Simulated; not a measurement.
```
! title: ScCu (Pm-3m): the cell at rest
! method: DFT PBEsol, scalar-relativistic, plane waves, PAW; PAW set soft_1
! program: unnamed code
! settings of one run: cutoff 420 eV, 16×16×16 k-mesh, Methfessel-Paxton occupations, smearing width 0.2 eV, PAW set soft 1
! cost: 3 runs, 15 s in all on 4 threads of Arm Neoverse V1, shared host (the runs of this entry)
! notes: The PAW files were made for PBE and serve the other functionals too.
! space group after relaxation (within 0.01 Å): Pm-3m
! lattice constant a: 3.209 Å
! lattice constant b: 3.209 Å
! lattice constant c: 3.209 Å
! volume per atom: 16.5 Å³
CELL_PARAMETERS angstrom
3.20908 0.00000 0.00000
0.00000 3.20908 0.00000
0.00000 0.00000 3.20908
ATOMIC_POSITIONS crystal
Sc 0.50000 0.50000 0.50000
Cu 0.00000 0.00000 0.00000
```

[Logs are printed without paths, hosts, clocks, repeated set-up lines and the standing remarks that a program may print on its own settings, such as how far it seeks lower states.]

[Hosts, paths, dates, database ids (printed as entryN), source tags and the programs' standing remarks are cut or masked in the printed files.]
